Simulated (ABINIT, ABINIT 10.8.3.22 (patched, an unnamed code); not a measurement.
# Li2O (Fm-3m): G0W0 on several meshes in ABINIT

Wanted: mesh dependence and cost of G0W0 for Li2O (Fm-3m).

Method: LDA and many-body steps on it, plane waves, in ABINIT 10.8.3.22 (patched build).

## Step 1: Starting point

It takes space group Fm-3m (No. 225, cubic). Conventional cell: a = 4.610 Å, b = 4.610 Å, c = 4.610 Å, α = 90.00°, β = 90.00°, γ = 90.00°. Li has 4 O at 2.00 Å nearest. Nearest to O lie 8 Li at 2.00 Å. Farther neighbours and most contacts between anions are not listed.

Coordinates:

```cif
data_structure
_symmetry_space_group_name_H-M 'Fm-3m'
_symmetry_Int_Tables_number 225
_cell_length_a 4.6100
_cell_length_b 4.6100
_cell_length_c 4.6100
_cell_angle_alpha 90.000
_cell_angle_beta 90.000
_cell_angle_gamma 90.000
_cell_volume 97.97
loop_
_atom_site_label
_atom_site_type_symbol
_atom_site_symmetry_multiplicity
_atom_site_Wyckoff_symbol
_atom_site_fract_x
_atom_site_fract_y
_atom_site_fract_z
_atom_site_occupancy
Li1 Li 8 c 0.25000 0.75000 0.75000 1
O1 O 4 a 0.00000 0.00000 0.00000 1
```

The cell and positions come from the Crystallography Open Database and are kept as given unless a step says otherwise.

## Step 2: Empty states on the mesh, 4×4×4 mesh, 85 bands

This step: ABINIT 10.8.3.22 (patched build); DFT, LDA, plane waves, norm-conserving pseudopotentials.

The sums over transitions need many empty states on a uniform mesh; this step solves for them.

The input, run.abi:

```
acell 3*1.0 Angstrom
rprim 
  -0.000000000000 2.305000000000 2.305000000000
  2.305000000000 0.000000000000 2.305000000000
  2.305000000000 2.305000000000 -0.000000000000
ntypat 2
znucl 3 8
natom 3
typat 1 1 2
xred 
  0.250000000000 0.250000000000 0.250000000000
  0.750000000000 0.750000000000 0.750000000000
  0.000000000000 0.000000000000 0.000000000000
pp_dirpath "pseudos"
pseudos "Li.upf, O.upf"
ecut 36
ngkpt 4 4 4
nshiftk 1
shiftk 0 0 0
kptopt 1
chksymbreak 0
iscf -2
irdden 1
istwfk *1
nband 85
nbdbuf 6
tolwfr 1e-09
nstep 60
prtvol 0
indata_prefix "in"
outdata_prefix "out"
tmpdata_prefix "tmp"
```

Command:

```bash
abinit run.abi > log
```

Numbers of over 12 decimals in the logs are rounded to 6 here.

Output:

```text
.Version 10.8.3.22 of ABINIT. v10.8.2 released Aug 2026.

 Symmetries : space group Fm -3 m (#225); Bravais cF (face-center cubic)
[... echo of the input left out ...]
== DATASET  1 ==================================================================
-   mpi_nproc: 1, omp_nthreads: -1 (-1 if OMP is not activated)

--- !DatasetInfo
iteration_state: {dtset: 1, }
dimensions: {natom: 3, nkpt: 8, mband: 85, nsppol: 1, nspinor: 1, nspden: 1, mpw: 1724, }
cutoff_energies: {ecut:  36.0, pawecutdg:  -1.0, }
[...]
3.77646    3.77646    3.86416    3.86416    3.86416    4.15636    4.15636    4.15636
   4.18304    4.44255    4.44255    4.52876    4.52876    4.52876    4.53340    4.53340
   4.53340    4.59619    4.59619    4.59620    4.60237
 prteigrs : prtvol=0 or 1, do not print more k-points.

== END DATASET(S) ==============================================================
================================================================================

 -outvars: echo values of variables after computation  --------
            nband          85
             nkpt           8
          spgroup         225
 [... the other variables as echoed above ...]

 Calculation completed.
```

Run time: 25 s. Hardware: 1 MPI rank of Arm Neoverse V1, shared host; peak memory 0.07 GiB.

Numbers from this step:

```yaml
gap: 4.840 eV
k_of_the_valence_top: 0, 0, 0
k_of_the_conduction_bottom: 0.5, 0.5, 0
least_direct_gap: 5.306 eV
k_points_computed: 8
lowest_point_of_the_top_converged_band_above_the_valence_top: 109.9971 eV
```

On this mesh the gap is 4.840 eV.

The density comes from a self-consistent run that is not shown.

## Step 3: Screening, 4×4×4 mesh, 35 bands, screening to 141.5 eV

The RPA dielectric matrix is built and inverted for each q.

This step: RPA screening on LDA, plane waves, norm-conserving pseudopotentials.

Changes to run.abi since step 2:

```diff
@@ -21,10 +21,11 @@
 chksymbreak 0
-iscf -2
-irdden 1
 istwfk *1
-nband 85
-nbdbuf 6
-tolwfr 1e-09
-nstep 60
-prtvol 0
+occopt 1
+irdwfk 1
+optdriver 3
+nband 35
+ecuteps 5.2
+inclvkb 2
+awtr 1
+symchi 1
 indata_prefix "in"
```

Command:

```bash
abinit run.abi > log
```

Output:

```text
.Version 10.8.3.22 of ABINIT. v10.8.2 released Aug 2026.

 Symmetries : space group Fm -3 m (#225); Bravais cF (face-center cubic)
[... echo of the input left out ...]
== DATASET  1 ==================================================================
-   mpi_nproc: 1, omp_nthreads: -1 (-1 if OMP is not activated)

--- !DatasetInfo
iteration_state: {dtset: 1, }
dimensions: {natom: 3, nkpt: 8, mband: 35, nsppol: 1, nspinor: 1, nspden: 1, mpw: 1724, }
cutoff_energies: {ecut:  36.0, pawecutdg:  -1.0, }
electrons: {nelect:   1.20000000E+01, charge:   0.00000000E+00, occopt:   1.00000000E+00, tsmear:   1.00000000E-02, }

 SCREENING: Calculation of the susceptibility and dielectric matrices

 Based on a program developped by R.W. Godby, V. Olevano, G. Onida, and L. Reining.
 Incorporated in ABINIT by V. Olevano, G.-M. Rignanese, and M. Torrent.
.Using double precision arithmetic ; gwpc =  8

[... cell and pseudopotentials left out ...]
--------------------------------------------------------------------------------

 ==== K-mesh for the wavefunctions ====
 Number of points in the irreducible wedge :     8
[... list of points left out ...]
 Together with 48 symmetry operations and time-reversal symmetry
 yields    64 points in the full Brillouin Zone.

 ==== Q-mesh for the screening function ====
 Number of points in the irreducible wedge :     8
[... list of points left out ...]
 Together with 48 symmetry operations and time-reversal symmetry
 yields    64 points in the full Brillouin Zone.

 setmesh: FFT mesh size selected  =    24x   24x   24
          total number of points  =        13824

 vcoul_init : cutoff-mode = AUXILIARY_FUNCTION
 q-points for optical limit:   1
     1)      0.000010    0.000020    0.000030

- screening: taking advantage of time-reversal symmetry
- Maximum band index for partially occupied states nbvw = 6
- Remaining bands to be divided among processors   nbcw = 29
- Number of bands treated by each node ~29

 Number of electrons calculated from density =   12.0000; Expected =   12.0000
 average of density, n =  0.072601
 r_s =    1.4870
 omega_plasma =   25.9912 [eV]

 calculating chi0 at frequencies [eV] :
  1    0.000000E+00    0.000000E+00
  2    0.000000E+00    2.599121E+01

--------------------------------------------------------------------------------
  q-point number  1        q = ( 0.000000, 0.000000, 0.000000) [r.l.u.]
--------------------------------------------------------------------------------
[... chi0 elements left out ...]
 For q-point:  0.000010 0.000020 0.000030
  dielectric constant =   2.8325
  dielectric constant without local fields =   3.0831

  Average fulfillment of the sum rule on Im[epsilon] for q-point    1 :     48.61  [%]
[... wings left out ...]
  q-point number  2        q = ( 0.250000, 0.000000, 0.000000) [r.l.u.]
--------------------------------------------------------------------------------
[... chi0 elements left out ...]
  Average fulfillment of the sum rule on Im[epsilon] for q-point    2 :     68.05  [%]

 [... 6 further q-points ...]
```

Elapsed: 8 s, on 1 MPI rank; peak memory 0.13 GiB.

This step gave:

```yaml
eps_infinity_with_local_fields_on_this_mesh_along_the_program_s_q_direction: 2.833
the_same_without_local_fields: 3.083
plasma_frequency: 25.99 eV
plane_waves_in_the_screening_matrix: 89
```

Local fields lower ε∞ by 8 %. On a Γ-centred mesh this coarse the value itself is usually too large, while a short band sum pulls it down.

## Step 4: 4×4×4

The self-energy is evaluated for the states that the input lists, and the levels follow from it, in one-shot runs by the linearised quasiparticle equation.

This step: G0W0 on LDA, plane waves, norm-conserving pseudopotentials.

Changes to run.abi since step 3:

```diff
@@ -24,8 +24,17 @@
 irdwfk 1
-optdriver 3
+optdriver 4
 nband 35
+gwcalctyp 0
+ecutsigx 36
+symsigma 1
+nkptgw 2
+kptgw 
+  0.0000000000 0.0000000000 0.0000000000
+  0.5000000000 0.5000000000 0.0000000000
+bdgw 
+  4 10
+  5 9
 ecuteps 5.2
-inclvkb 2
-awtr 1
-symchi 1
+irdscr 1
+ppmodel 1
 indata_prefix "in"
```

Command:

```bash
abinit run.abi > log
```

Output:

```text
.Version 10.8.3.22 of ABINIT. v10.8.2 released Aug 2026.

 Symmetries : space group Fm -3 m (#225); Bravais cF (face-center cubic)
[... echo of the input left out ...]
== DATASET  1 ==================================================================
-   mpi_nproc: 1, omp_nthreads: -1 (-1 if OMP is not activated)

--- !DatasetInfo
iteration_state: {dtset: 1, }
dimensions: {natom: 3, nkpt: 8, mband: 35, nsppol: 1, nspinor: 1, nspden: 1, mpw: 1724, }
cutoff_energies: {ecut:  36.0, pawecutdg:  -1.0, }
electrons: {nelect:   1.20000000E+01, charge:   0.00000000E+00, occopt:   1.00000000E+00, tsmear:   1.00000000E-02, }

 SIGMA: Calculation of the GW corrections

 Based on a program developped by R.W. Godby, V. Olevano, G. Onida, and L. Reining.
 Incorporated in ABINIT by V. Olevano, G.-M. Rignanese, and M. Torrent.
.Using double precision arithmetic ; gwpc =  8

[... cell and pseudopotentials left out ...]
--------------------------------------------------------------------------------

 ==== K-mesh for the wavefunctions ====
 Number of points in the irreducible wedge :     8
[... list of points left out ...]
 Together with 48 symmetry operations and time-reversal symmetry
 yields    64 points in the full Brillouin Zone.

 ==== Q-mesh for screening function ====
 Number of points in the irreducible wedge :     8
[... list of points left out ...]
 Together with 48 symmetry operations and time-reversal symmetry
 yields    64 points in the full Brillouin Zone.

 vcoul_init : cutoff-mode = AUXILIARY_FUNCTION
 q-points for optical limit:   1
     1)      0.000010    0.000020    0.000030
 setmesh: FFT mesh size selected  =    36x   36x   36
          total number of points  =        46656

 Number of electrons calculated from density =   12.0000; Expected =   12.0000
 average of density, n =  0.072601
 r_s =    1.4870
 omega_plasma =   25.9912 [eV]

 === KS Band Gaps ===
  >>>> For spin  1
   Minimum direct gap =   5.3066 [eV], located at k-point      :   0.0000  0.0000  0.0000
   Fundamental gap    =   4.8404 [eV], Top of valence bands at :   0.0000  0.0000  0.0000
                                       Bottom of conduction at :   0.5000  0.5000  0.0000
 SIGMA fundamental parameters:
 PLASMON POLE MODEL  1
 number of plane-waves for SigmaX                 1687
 number of plane-waves for SigmaC and W             89
 number of plane-waves for wavefunctions          1687
 number of bands                                    35
 number of independent spin polarizations            1
 number of spinorial components                      1
 number of k-points in IBZ                           8
 number of q-points in IBZ                           8
 number of symmetry operations                      48
 number of k-points in BZ                           64
 number of q-points in BZ                           64
 number of frequencies for dSigma/dE                 9
 frequency step for dSigma/dE [eV]                0.25
 number of omega for Sigma on real axis              0
 max omega for Sigma on real axis  [eV]           0.00
 zcut for avoiding poles [eV]                     0.10

 EPSILON^-1 parameters (SCR file):
 dimension of the eps^-1 matrix on file             89
 dimension of the eps^-1 matrix used                89
 number of plane-waves for wavefunctions          1687
 number of bands                                    35
 number of q-points in IBZ                           8
 number of frequencies                               2
 number of real frequencies                          1
 number of imag frequencies                          1

 matrix elements of self-energy operator (all in [eV])

 Perturbative Calculation

--- !SelfEnergy_ee
iteration_state: {dtset: 1, }
kpoint     : [   0.000,    0.000,    0.000, ]
spin       : 1
KS_gap     :    5.307
QP_gap     :    7.714
Delta_QP_KS:    2.408
data: !SigmaeeData |
     Band     E0 <VxcDFT>   SigX SigC(E0)      Z dSigC/dE  Sig(E)    E-E0       E
        4   0.575 -19.074 -24.686   4.251   0.790  -0.265 -20.149  -1.076  -0.500
        5   0.575 -19.074 -24.686   4.251   0.790  -0.265 -20.149  -1.076  -0.500
        6   0.575 -19.074 -24.686   4.251   0.790  -0.265 -20.149  -1.076  -0.500
        7   5.882 -10.964  -6.079  -3.312   0.847  -0.180  -9.632   1.332   7.214
        8  12.234  -9.780  -3.533  -3.784   0.858  -0.166  -7.667   2.113  14.347
        9  12.234  -9.780  -3.533  -3.784   0.858  -0.166  -7.667   2.113  14.347
[...]
--- !SelfEnergy_ee
iteration_state: {dtset: 1, }
kpoint     : [   0.500,    0.500,    0.000, ]
spin       : 1
KS_gap     :    6.272
QP_gap     :    8.888
Delta_QP_KS:    2.615
data: !SigmaeeData |
     Band     E0 <VxcDFT>   SigX SigC(E0)      Z dSigC/dE  Sig(E)    E-E0       E
[...]
7   5.416  -8.711  -3.876  -3.274   0.859  -0.164  -7.369   1.342   6.758
        8  13.891 -12.976  -5.959  -4.215   0.813  -0.230 -10.698   2.278  16.169
        9  13.891 -12.976  -5.959  -4.215   0.813  -0.230 -10.698   2.278  16.169

== END DATASET(S) ==============================================================
================================================================================

 -outvars: echo values of variables after computation  --------
           etotal      0.0000000000E+00
            nband          35
             nkpt           8
          spgroup         225
 [... the other variables as echoed above ...]

 Calculation completed.
```

Wall time 4.2 s (1 MPI rank); peak memory 0.14 GiB.

Numbers from this step:

| Property | Result |
| --- | --- |
| G0W0 gap on the points computed | 7.258 eV |
| starting gap on the mesh | 4.840 eV |
| k of the valence top | 0, 0, 0 |
| k of the conduction bottom | 0.5, 0.5, 0 |
| Z at the valence top | 0.79 |
| Z at the conduction bottom | 0.859 |
| least direct G0W0 gap on the computed points | 7.714 eV |

The gap on the mesh goes from 4.84 eV to 7.26 eV, a correction of +2.42 eV.

## Step 5: Empty states on the mesh, 6×6×6 mesh, 39 bands

This step: DFT, LDA, plane waves, norm-conserving pseudopotentials.

Changes to run.abi since step 4:

```diff
@@ -16,3 +16,3 @@
 ecut 36
-ngkpt 4 4 4
+ngkpt 6 6 6
 nshiftk 1
@@ -21,20 +21,10 @@
 chksymbreak 0
+iscf -2
+irdden 1
 istwfk *1
-occopt 1
-irdwfk 1
-optdriver 4
-nband 35
-gwcalctyp 0
-ecutsigx 36
-symsigma 1
-nkptgw 2
-kptgw 
-  0.0000000000 0.0000000000 0.0000000000
-  0.5000000000 0.5000000000 0.0000000000
-bdgw 
-  4 10
-  5 9
-ecuteps 5.2
-irdscr 1
-ppmodel 1
+nband 39
+nbdbuf 4
+tolwfr 1e-09
+nstep 60
+prtvol 0
 indata_prefix "in"
```

Command:

```bash
abinit run.abi > log
```

Output:

```text
.Version 10.8.3.22 of ABINIT. v10.8.2 released Aug 2026.

 Symmetries : space group Fm -3 m (#225); Bravais cF (face-center cubic)
[... echo of the input left out ...]
== DATASET  1 ==================================================================
-   mpi_nproc: 1, omp_nthreads: -1 (-1 if OMP is not activated)

--- !DatasetInfo
iteration_state: {dtset: 1, }
dimensions: {natom: 3, nkpt: 16, mband: 39, nsppol: 1, nspinor: 1, nspden: 1, mpw: 1724, }
cutoff_energies: {ecut:  36.0, pawecutdg:  -1.0, }
[...]
1.03605    1.03605    1.04509    1.20495    1.72840    1.72840    1.72840    1.80955
   1.80955    1.86131    1.86131    1.86131    1.93558    1.93558    1.93558    2.15627
   2.15627    2.15627    2.17348    2.48567    2.48670    2.49227    2.49699
 prteigrs : prtvol=0 or 1, do not print more k-points.

== END DATASET(S) ==============================================================
================================================================================

 -outvars: echo values of variables after computation  --------
            nband          39
             nkpt          16
          spgroup         225
 [... the other variables as echoed above ...]

 Calculation completed.
```

Run time: 16 s. Hardware: 1 MPI rank; peak memory 0.07 GiB.

This step gave:

```yaml
gap: 4.840 eV
k_of_the_valence_top: 0, 0, 0
k_of_the_conduction_bottom: 0.5, 0.5, 0
least_direct_gap: 5.306 eV
k_points_computed: 16
lowest_point_of_the_top_converged_band_above_the_valence_top: 56.5548 eV
```

On this mesh the gap is 4.840 eV.

(Continued in part 2 of 2.)

[Paths, hosts, dates, memory and timing lines, banners, echoed tables and standing remarks are left out of the program output.]

[Logs are printed without paths, hosts, clocks, repeated set-up lines and the standing remarks that a program may print on its own settings, such as how far it seeks lower states.]

[Runs of the session that timed out or met a known fault of the program may be left out.]

[Hosts, paths, dates, database ids (printed as entryN), source tags and the programs' standing remarks are cut or masked in the printed files.]

[G0W0 gaps are taken among the corrected bands and points alone; a level outside them can change the order at an edge.]

[Where the unnamed code stands beside ABINIT at settings called matched, ABINIT's density can come from a denser mesh and the files from another edition; pairs whose starting gaps differed by over 0.03 eV were left out, so agreement reads better than it is.]
